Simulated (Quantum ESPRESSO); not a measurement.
# Carriers in NaHO

Wanted: the gap, valleys, effective masses and constant-relaxation-time transport of NaHO.

Calculated with Quantum ESPRESSO 7.5; DFT PBEsol, scalar-relativistic, plane waves, GBRV ultrasoft pseudopotentials.

Most raw output is cut from this account.

### 1. Set-up

The structure is trigonal, space group R3m (No. 160). Conventional cell: a = 3.811 Å, b = 3.811 Å, c = 7.622 Å, α = 90.00°, β = 90.00°, γ = 120.00°. Nearest to Na lie 3 H at 2.26 Å and 6 O at 2.44 to 2.65 Å. Nearest to H lie 1 O at 0.97 Å and 3 Na at 2.26 Å. Nearest to O lie 1 H at 0.97 Å and 6 Na at 2.44 to 2.65 Å. Farther neighbours and most contacts between anions are not listed.

### 2. A first look on a coarse mesh

A coarse mesh with broad smearing shows cheaply whether there is a gap and how far the cell is from rest. The later settings follow from it.

Contents of probe.in:

```
&CONTROL
  calculation = 'scf'
  prefix      = 'x'
  outdir      = './tmp'
  pseudo_dir  = './pseudo'
  tprnfor     = .true.
  tstress     = .true.
  verbosity   = 'high'
/
&SYSTEM
  ibrav       = 0
  nat         = 3
  ntyp        = 3
  ecutwfc     = 45.0
  ecutrho     = 270.0
  occupations = 'smearing'
  smearing    = 'gaussian'
  degauss     = 0.01
/
&ELECTRONS
  conv_thr         = 1.0d-07
  mixing_beta      = 0.7
  electron_maxstep = 100
/
ATOMIC_SPECIES
 Na     22.9898  Na.upf
 H       1.0080  H.upf
 O      15.9990  O.upf
CELL_PARAMETERS angstrom
     1.905653039    1.100229295    2.540512000
    -1.905653039    1.100229295    2.540512000
     0.000000000   -2.200458591    2.540512000
ATOMIC_POSITIONS crystal
 Na     0.014030000   0.014030000   0.014030000
 H      0.613306000   0.613306000   0.613306000
 O      0.485869000   0.485869000   0.485869000
K_POINTS automatic
 6 6 6 0 0 0
```

Launch:

```bash
$ OMP_NUM_THREADS=1 mpirun -n 4 pw.x -nk 4 -in probe.in > probe.out
```

Elapsed: 2.2 s, on 4 MPI ranks of AMD EPYC 9R45 (Zen 5), shared host; peak memory 0.08 GiB; 7.5 s of CPU time.

A gap read on the k-mesh alone can miss the band edges.

Numbers from this step:

* free energy: -1750.7445 eV
* energy per atom: -583.5815 eV
* volume per atom: 10.65 Å³
* pressure: -1.051 GPa
* gap on the ground-state mesh: 3.206 eV

Force by atom:

```
atom  x (eV/Å)  y (eV/Å)  z (eV/Å)   size
 Na1     0.000     0.000     0.078  0.078
  H2     0.000     0.000     0.622  0.622
  O3     0.000     0.000    -0.700  0.700
```

The cell starts stretched (-1.1 GPa), and the mesh shows a gap of 3.21 eV.

### 3. Relaxation

Gaps and masses hang on the geometry, which is therefore relaxed at this level first.

Contents of relax.in:

```
&CONTROL
  calculation   = 'vc-relax'
  prefix        = 'x'
  outdir        = './tmp'
  pseudo_dir    = './pseudo'
  tprnfor       = .true.
  tstress       = .true.
  forc_conv_thr = 2.0d-05
  etot_conv_thr = 1.0d-07
  nstep         = 40
/
&SYSTEM
  ibrav       = 0
  nat         = 3
  ntyp        = 3
  ecutwfc     = 45.0
  ecutrho     = 270.0
  occupations = 'fixed'
  nbnd        = 10
/
&ELECTRONS
  conv_thr         = 1.0d-11
  mixing_beta      = 0.7
  electron_maxstep = 100
/
&IONS
/
&CELL
  press_conv_thr = 0.1
/
ATOMIC_SPECIES
 Na     22.9898  Na.upf
 H       1.0080  H.upf
 O      15.9990  O.upf
CELL_PARAMETERS angstrom
     1.905653039    1.100229295    2.540512000
    -1.905653039    1.100229295    2.540512000
     0.000000000   -2.200458591    2.540512000
ATOMIC_POSITIONS crystal
 Na     0.014030000   0.014030000   0.014030000
 H      0.613306000   0.613306000   0.613306000
 O      0.485869000   0.485869000   0.485869000
K_POINTS automatic
 9 9 9 0 0 0
```

Launch:

```bash
$ OMP_NUM_THREADS=1 mpirun -n 4 pw.x -nk 4 -in relax.in > relax.out
```

Elapsed: 32 s, on 4 MPI ranks; peak memory 0.09 GiB.

The steps of the relaxation (22 of 24):

```
step  energy less that of the first step (eV)  largest force (eV/Å)  volume (Å³)
   1                                   0.0000                0.7012        31.96
   2                                  -0.0004                0.7731        31.78
   3                                  -0.0100                0.1241        31.47
   4                                  -0.0144                0.1934        30.95
   5                                  -0.0171                0.1894        30.28
   6                                  -0.0176                0.0686        30.12
   8                                  -0.0179                0.0410        30.08
   9                                  -0.0181                0.0600        30.07
  10                                  -0.0183                0.0627        30.06
  11                                  -0.0185                0.0360        30.06
  12                                  -0.0185                0.0184        30.07
  13                                  -0.0185                0.0064        30.07
  14                                  -0.0185                0.0097        30.08
  15                                  -0.0185                0.0125        30.08
  16                                  -0.0185                0.0145        30.08
  17                                  -0.0185                0.0158        30.09
  19                                  -0.0185                0.0137        30.11
  20                                  -0.0185                0.0076        30.13
  21                                  -0.0185                0.0038        30.13
  22                                  -0.0185                0.0011        30.13
  23                                  -0.0185                0.0000        30.13
  24                                  -0.0171                0.0005        30.13
```

```
conventional cell, symmetrised  before  after  change
                         a (Å)   3.811  3.757  -1.4 %
                         b (Å)   3.811  3.757  -1.4 %
                         c (Å)   7.622  7.393  -3.0 %
              volume (Å³/atom)   10.65  10.04  -5.7 %
```

The atoms that moved most (Å, as changes of fractional coordinates times the final cell):

```
atom     dx     dy      dz  length
  O3  0.000  0.000  -0.032   0.032
 Na1  0.000  0.000   0.023   0.023
  H2  0.000  0.000   0.009   0.009
```

Final coordinates:

```
Na H O
1.0
     1.87859    1.08460    2.46425
    -1.87859    1.08460    2.46425
     0.00000   -2.16920    2.46425
Na H O
1 1 1
Direct
  0.01709 0.01709 0.01709
  0.61455 0.61455 0.61455
  0.48157 0.48157 0.48157
```

This step gave:

```
free energy                  : -1750.7616 eV
energy per atom              : -583.5872 eV
volume per atom              : 10.04 Å³
pressure                     : 0.03867 GPa
gap on the ground-state mesh : 3.357 eV
```

The relaxation ends with a largest force of 4.7e-4 eV/Å.

### 4. Ground state

The self-consistent density of the unstrained cell, on which its band runs build.

Contents of scf.in:

```
&CONTROL
  calculation = 'scf'
  prefix      = 'x'
  outdir      = './tmp'
  pseudo_dir  = './pseudo'
  tprnfor     = .true.
  tstress     = .true.
/
&SYSTEM
  ibrav       = 0
  nat         = 3
  ntyp        = 3
  ecutwfc     = 45.0
  ecutrho     = 270.0
  occupations = 'fixed'
  nbnd        = 10
/
&ELECTRONS
  conv_thr         = 1.0d-12
  mixing_beta      = 0.7
  electron_maxstep = 100
/
ATOMIC_SPECIES
 Na     22.9898  Na.upf
 H       1.0080  H.upf
 O      15.9990  O.upf
CELL_PARAMETERS angstrom
     1.878585721    1.084601972    2.464247079
    -1.878585721    1.084601972    2.464247079
     0.000000000   -2.169203944    2.464247079
ATOMIC_POSITIONS crystal
 Na     0.017085972   0.017085972   0.017085972
 H      0.614552942   0.614552942   0.614552942
 O      0.481566086   0.481566086   0.481566086
K_POINTS automatic
 9 9 9 0 0 0
```

Launch:

```bash
$ OMP_NUM_THREADS=1 mpirun -n 4 pw.x -nk 4 -in scf.in > scf.out
```

Wall time 3.2 s (4 MPI ranks); peak memory 0.09 GiB; 12 s of CPU time.

Numbers from this step:

* pressure: 0.03767 GPa

At this level the gap is 3.36 eV on the k-mesh of the self-consistent run, which can miss the band edges.

### 5. Band mesh and path

Transport needs the bands over the whole zone. They are solved at fixed density on 12×12×12 points, with empty bands.

nscf.in, as its differences from scf.in of step 4:

```diff
@@ -1,3 +1,4 @@
 &CONTROL
-  calculation = 'scf'
+  verbosity = 'high'
+  calculation = 'nscf'
   prefix      = 'x'
@@ -5,6 +6,5 @@
   pseudo_dir  = './pseudo'
-  tprnfor     = .true.
-  tstress     = .true.
 /
 &SYSTEM
+  nbnd = 17
   ibrav       = 0
@@ -15,5 +15,6 @@
   occupations = 'fixed'
-  nbnd        = 10
 /
 &ELECTRONS
+  diago_full_acc = .true.
+  diago_thr_init = 1.0d-9
   conv_thr         = 1.0d-12
@@ -35,2 +36,2 @@
 K_POINTS automatic
- 9 9 9 0 0 0
+ 12 12 12 0 0 0
```

Launch:

```bash
$ OMP_NUM_THREADS=1 mpirun -n 4 pw.x -nk 4 -in nscf.in > nscf.out
```

Elapsed: 4.1 s, on 4 MPI ranks; peak memory 0.09 GiB; 15 s of CPU time.

Numbers from this step:

```yaml
gap_on_the_band_mesh: 3.357 eV
```

### 6. Bands along a path

The levels are followed along a path through the zone.

A path through the symmetry points, for the eye.

bands.in, as its differences from nscf.in of step 5:

```diff
@@ -2,3 +2,3 @@
   verbosity = 'high'
-  calculation = 'nscf'
+  calculation = 'bands'
   prefix      = 'x'
@@ -35,3 +35,12 @@
  O      0.481566086   0.481566086   0.481566086
-K_POINTS automatic
- 12 12 12 0 0 0
+K_POINTS crystal
+ 59
+   0.000000000  0.000000000  0.000000000 1
+   0.062500000  0.062500000  0.062500000 1
+   0.125000000  0.125000000  0.125000000 1
+   0.187500000  0.187500000  0.187500000 1
+   0.250000000  0.250000000  0.250000000 1
+   0.312500000  0.312500000  0.312500000 1
+   0.375000000  0.375000000  0.375000000 1
+   0.437500000  0.437500000  0.437500000 1
+      [... 51 more points cut here ...]
```

Launch:

```bash
$ OMP_NUM_THREADS=1 mpirun -n 4 pw.x -nk 4 -in bands.in > bands.out
```

Run time: 2.3 s. Hardware: 4 MPI ranks; peak memory 0.09 GiB.

Electronic bands along the path, in eV, zero at the Fermi or highest occupied level of the dense run; v1 is the highest filled band, c1 the lowest empty one:

```
     point     v3     v2     v1    c1
         Γ  -3.23   0.00   0.00  3.36
   halfway  -4.38  -0.32  -0.32  5.77
         T  -5.23  -0.61  -0.61  7.18
   halfway  -5.07  -0.78  -0.66  7.65
        H2  -4.68  -0.97  -0.83  8.27
jump to H0  -4.68  -0.97  -0.83  8.27
   halfway  -4.22  -1.22  -0.62  7.45
         L  -4.16  -1.35  -0.11  6.43
   halfway  -3.66  -0.91  -0.05  5.00
         Γ  -3.23   0.00   0.00  3.36
   halfway  -3.69  -1.27  -0.25  5.76
        S0  -4.43  -1.11  -0.61  7.91
jump to S2  -4.43  -1.11  -0.61  7.91
   halfway  -4.53  -0.92  -0.65  7.99
         F  -4.56  -0.84  -0.67  7.99
   halfway  -4.00  -0.57  -0.45  5.78
         Γ  -3.23   0.00   0.00  3.36
```

The path shows a direct gap of 3.36 eV (valence top at Γ, conduction bottom at Γ).

### 7. Effective masses

Central differences along 13 directions give the curvature at each extremum. Two step lengths are used, which the caption names.

Edit bands.in of step 6 so:

```diff
@@ -36,11 +36,11 @@
 K_POINTS crystal
- 59
+ 106
    0.000000000  0.000000000  0.000000000 1
-   0.062500000  0.062500000  0.062500000 1
-   0.125000000  0.125000000  0.125000000 1
-   0.187500000  0.187500000  0.187500000 1
-   0.250000000  0.250000000  0.250000000 1
-   0.312500000  0.312500000  0.312500000 1
-   0.375000000  0.375000000  0.375000000 1
-   0.437500000  0.437500000  0.437500000 1
-      [... 51 more points cut here ...]
+   0.002391890 -0.002391890  0.000000000 1
+   0.001380958  0.001380958 -0.002761916 1
+   0.003137577  0.003137577  0.003137577 1
+   0.002667806 -0.000714837 -0.001952970 1
+   0.000714837 -0.002667806  0.001952970 1
+   0.003909923  0.000527280  0.002218602 1
+  -0.000527280 -0.003909923 -0.002218602 1
+      [... 98 more points cut here ...]
```

Wall time 2.5 s (4 MPI ranks); peak memory 0.09 GiB; 9 s of CPU time.

This step gave:

```
gap                             : 3.357 eV
least direct gap at the extrema : 3.357 eV
```

Principal masses from central differences at 0.008 and 0.03 1/Å; none where several bands meet, where no mass tensor could be fitted or where the gap at the point is too small for a parabola; 0.04 and 0.08 1/Å away from Γ, extrapolated to zero step, since the plane-wave count jumps with k. Band extrema:

```
      band  point  k1  k2  k3  valleys in the zone  degeneracy  E - E_VBM (eV)  direct gap there (eV)  m1 (m_e)  m2 (m_e)  m3 (m_e)  DOS mass of one valley (m_e)  conductivity mass (m_e)  non-parabolicity (1/eV)
conduction      Γ   0   0   0                    1           1           3.357                  3.357     0.407     0.407     0.476                         0.429                    0.428                        -
   valence      Γ   0   0   0                    1           2               0                  3.357         -         -         -                             -                        -                        -
```

Cartesian directions of the cell. Directional masses, by row:

```
      band  point  branch from the edge  offset from the edge (eV)  m along 100 (m_e)  m along 010 (m_e)  m along 001 (m_e)  m along 110 (m_e)  m along 101 (m_e)  m along 011 (m_e)  m along 111 (m_e)
conduction      Γ                     1                          0              0.407              0.407              0.476              0.407              0.439              0.439              0.428
   valence      Γ                     1                          0               5.79                5.7               3.71                5.8               5.34               2.58               12.2
   valence      Γ                     2                          0              0.558              0.558               3.71              0.558              0.942               1.17              0.713
```

Band alignment, in eV, zero at the valence-band maximum:

```
              energy (eV)
conduction Γ         3.36
   valence Γ         0.00
   valence Γ         0.00
```

The refined gap is 3.357 eV, within a few meV of the value on the ground-state mesh.

[end of part 1 of 2]

[Launcher and loader lines and one remark on files are left out of these logs.]

[Logs are printed without paths, hosts, clocks, repeated set-up lines and the standing remarks that a program may print on its own settings, such as how far it seeks lower states.]

[Hosts, paths, dates, database ids (printed as entryN), source tags and the programs' standing remarks are cut or masked in the printed files.]
